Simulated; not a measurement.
# Magnetic state of FeSb from several starts, part 2 of 2

Does FeSb prefer parallel or opposed moments?

Plane-wave spin-polarised DFT; first run at r²SCAN; each input names its own settings.

So far, largest site moment (μB): step 2 (start 1: ferro ++) 2.50; step 3 (run 2 (antiferro q=(0,0,1/2) +−+−)) 2.39.

The database entry behind the starting cell differs from later determinations by our own check (0.1 to 0.3 % short, probably kX units), so it need not match the best structure at ambient conditions.

In doubt: couplings from runs with rigid moments are approximate, which bears on exchange couplings and what follows from them.

## Step 4: Order 3, typed as antiferro +−

Level of this step: r²SCAN; plane-wave spin-polarised DFT, collinear, default PAW files, self-consistent single point.

The density is converged from the given moments; the state reached depends on that start.

input.yaml reads:

```yaml
crystal:
  lattice:
    - [4.06, 0.0, 0.0]
    - [-2.03, 3.5160631394, 0.0]
    - [0.0, 0.0, 5.13]
  atoms:
    - { symbol: Fe, position: [0.0, 0.0, 0.0], spin: 2.8 }
    - { symbol: Fe, position: [0.0, 0.0, 0.5], spin: -2.8 }
    - { symbol: Sb, position: [0.3333333333, 0.6666666667, 0.25] }
    - { symbol: Sb, position: [0.6666666667, 0.3333333333, 0.75] }
magnetization:
  spin_polarized: true
kpoints:
  mp_grid: { grid: [10, 10, 8] }
hamiltonian:
  xc: r2scan
scf:
  occupations: { method: fermi_dirac, width: 0.1 }
  lower_state_search: "off"
checkpoint:
  write: ground.run
  compress: false
  write_wavefunctions: false
  write_every: 100000
```

The run is started by

```bash
> dft run input.yaml --threads 2 --pin off --max-ram 5120MiB --backend cpu --events-out ev --progress --plain --runs-dir out
```

Numbers of over 12 decimals in the logs are rounded to 6 here.

The log of the run:

```text
[...]
Crystal: 4 atoms, lattice volume = 73.232 Å³
Basis set: ecut = 500 eV, 1861 PW (Γ), exchange–correlation on 120×120×160 points (64 copies of the dense FFT grid, shifted against one another)
Bands: 41, of which v1, the nominal top of the filled ones, is band 31 counted from 1 (30 counted from 0)
Symmetry: 12 space group operations
[...]
k-points: 94 of 800
[...]
Absolute magnetization: 5.1957 μB (∫|ρ↑−ρ↓|, with the PAW one-centre terms)
[...]
Per-site moments (μB) at R_I (Å): [(2.379983, 1.0580625), (-2.379978, 1.0580625), (-1.3622438446855962e-6, 1.102181), (-1.3622438448156718e-6, 1.102181)]
Free energy (F): -21969.229118 eV
[...]
Internal energy: -21969.141752 eV  (E = F + TS)
E sigma→0 (E₀):  -21969.185435 eV
Entropy (-TS):   -0.087366 eV (-21.842 meV/atom)
Fermi energy:    14.688741 eV
[...]
[key lines of the parts left out:]
SCF converged after 20 iterations
Magnetization: 0.0000 μB (31.0000 up, 31.0000 down)
```

It took 57 s on 2 threads of Arm Neoverse V2, shared host; peak memory 0.85 GiB; 1.9 min of CPU time.

Site moment by atom:

| atom | site moment (μB) |
| --- | --- |
| Fe1 | 2.38 |
| Fe2 | -2.38 |
| Sb3 | 0.00 |
| Sb4 | 0.00 |

The run ends antiferromagnetic, with moments up to 2.38 μB, 59.7 meV an atom above the first run in free energy.

## Step 5: Start 4: antiferro q=(0,1/2,0) +−+−

The density is converged from the given moments; the state reached depends on that start.

The cell is doubled to 8 atoms to hold this order.

input.yaml, the sections that differ from step 4:

```yaml
crystal:
  lattice:
    - [4.06, 0.0, 0.0]
    - [-4.06, 7.0321262788, 0.0]
    - [0.0, 0.0, 5.13]
  atoms:
    - { symbol: Fe, position: [0.0, 0.0, 0.0], spin: 2.8 }
    - { symbol: Fe, position: [0.0, 0.5, 0.0], spin: -2.8 }
    - { symbol: Fe, position: [0.0, 0.0, 0.5], spin: 2.8 }
    - { symbol: Fe, position: [0.0, 0.5, 0.5], spin: -2.8 }
    - { symbol: Sb, position: [0.3333333333, 0.3333333334, 0.25] }
    - { symbol: Sb, position: [0.3333333333, 0.8333333333, 0.25] }
    - { symbol: Sb, position: [0.6666666667, 0.1666666666, 0.75] }
    - { symbol: Sb, position: [0.6666666667, 0.6666666666, 0.75] }
kpoints:
  mp_grid: { grid: [10, 5, 8] }
# magnetization, hamiltonian, scf, checkpoint: as in step 4
```

The log of the run:

```text
[...]
Crystal: 8 atoms, lattice volume = 146.464 Å³
Basis set: ecut = 500 eV, 3725 PW (Γ), exchange–correlation on 120×240×160 points (64 copies of the dense FFT grid, shifted against one another)
Bands: 82, of which v1, the nominal top of the filled ones, is band 62 counted from 1 (61 counted from 0)
Symmetry: 8 space group operations
[...]
k-points: 90 of 400
[...]
Per-site moments (μB) at R_I (Å): [(2.455316, 1.0580625), (-2.455313, 1.0580625), (2.455316, 1.0580625), (-2.455313, 1.0580625), (0.020405, 1.102181), (-0.020407, 1.102181), (-0.020407, 1.102181), (0.020405, 1.102181)]
Free energy (F): -43939.308915 eV
[...]
Internal energy: -43939.088763 eV  (E = F + TS)
E sigma→0 (E₀):  -43939.198839 eV
Entropy (-TS):   -0.220152 eV (-27.519 meV/atom)
Fermi energy:    14.537434 eV
[...]
[key lines of the parts left out:]
SCF converged after 24 iterations
Magnetization: 0.0000 μB (62.0000 up, 62.0000 down)
```

Wall time 3.3 min (2 threads); peak memory 2 GiB; 6.6 min of CPU time.

The run ends antiferromagnetic, with moments up to 2.46 μB, 46.7 meV an atom below the first run in free energy.

## Step 6: Energies of the orders

Lowest of the starts tried; no proof of the ground state. Ranking, by row:

| typed order | final state | order kept | energy over the lowest (meV an atom) | energy (meV a magnetic atom) | largest moment (μB) | net moment (μB a cell) | atoms |
| --- | --- | --- | --- | --- | --- | --- | --- |
| antiferro q=(0,1/2,0) +-+- | antiferromagnetic | yes | 0 | 0 | 2.455 | 0 | 8 |
| ferro ++ | ferromagnetic | yes | 46.65 | 93.3 | 2.496 | 4.633 | 4 |
| antiferro q=(0,0,1/2) +-+- | antiferromagnetic | yes | 79.98 | 160 | 2.388 | 0 | 8 |
| antiferro +- | antiferromagnetic | yes | 106.3 | 212.7 | 2.38 | 0 | 4 |

## Step 7: Check by the couplings

Couplings from a run on the lowest state (rigid moments), the nearest shells, then any above a tenth of the largest J:

| pair | distance (Å) | mean J (meV) | range within the shell (meV) |
| --- | --- | --- | --- |
| Fe–Fe | 2.56 | 53.6 | 0 |
| Fe–Fe | 4.06 | -10.0 | 0.71 |
| Fe–Fe | 4.80 | -0.581 | 1.3 |
| Fe–Fe | 5.13 | -0.112 | 0 |
| Fe–Fe | 6.54 | -1.50 | 1.4 |
| Fe–Fe | 7.03 | 0.210 | 0.39 |
| Fe–Fe | 7.49 | 0.484 | 0.20 |
| Fe–Fe | 7.70 | -0.169 | 0 |

With E = −Σ J e·e over ordered pairs, summed pair by pair out to 8.70 Å, the orders cost (meV a magnetic atom):

| typed order | self-consistent | from the couplings |
| --- | --- | --- |
| antiferro q=(0,1/2,0) +-+- | 0.0 | 0.0 |
| ferro ++ | 93.3 | 104.8 |
| antiferro q=(0,0,1/2) +-+- | 160.0 | 181.3 |
| antiferro +- | 212.7 | 308.7 |

## Step 8: Summary of results

- lowest state found: antiferromagnetic (typed antiferro q=(0,1/2,0) +−+−)
- largest site moment in that state: 2.46 μB
- net moment a cell in that state: 0 μB
- next state: ferromagnetic, 93.3 meV a magnetic atom higher

What this shows: Of the runs that finished, the antiferromagnetic state from the start «antiferro q=(0,1/2,0) +−+−» lies lowest, with moments up to 2.46 μB, 93 meV a magnetic atom below the next, a ferromagnetic state. The moments on Fe change by no more than 5 % between the orders, so they keep their size. A coupling run on the lowest state with moments reads a negative rotation (-98 meV a cell at q = (0.29, -0.29, 0.00) of its cell, a point of a coarse mesh), so another order, collinear or not, may lie lower; for orders in the ranking the self-consistent energies outweigh this reading. The couplings rank the orders as the self-consistent runs do; the largest miss is 96.0 meV, on an order at 213 meV.

Caveats: Only free energies at a smearing of 0.1 eV are compared; with states at the Fermi level the differences shift at zero width. Only 4 distinct collinear end states were compared; further patterns, canted and longer-period orders are not in the ranking. The cell is a database entry; whether it is the phase that this substance takes at low temperature was not checked, so the results belong to this structure alone. The program's own search for lower states was off in the run that this rests on.

[Logs and program files are shortened in this print: banners, set-up blocks, solver, clock and traceback lines can be left out without a mark of their own.]

[Logs are printed without paths, hosts, clocks, repeated set-up lines and the standing remarks that a program may print on its own settings, such as how far it seeks lower states.]

[Hosts, paths, dates, database ids (printed as entryN), source tags and the programs' standing remarks are cut or masked in the printed files.]

[Where a cell is said to come from a database of computed structures, the database is the Materials Project.]
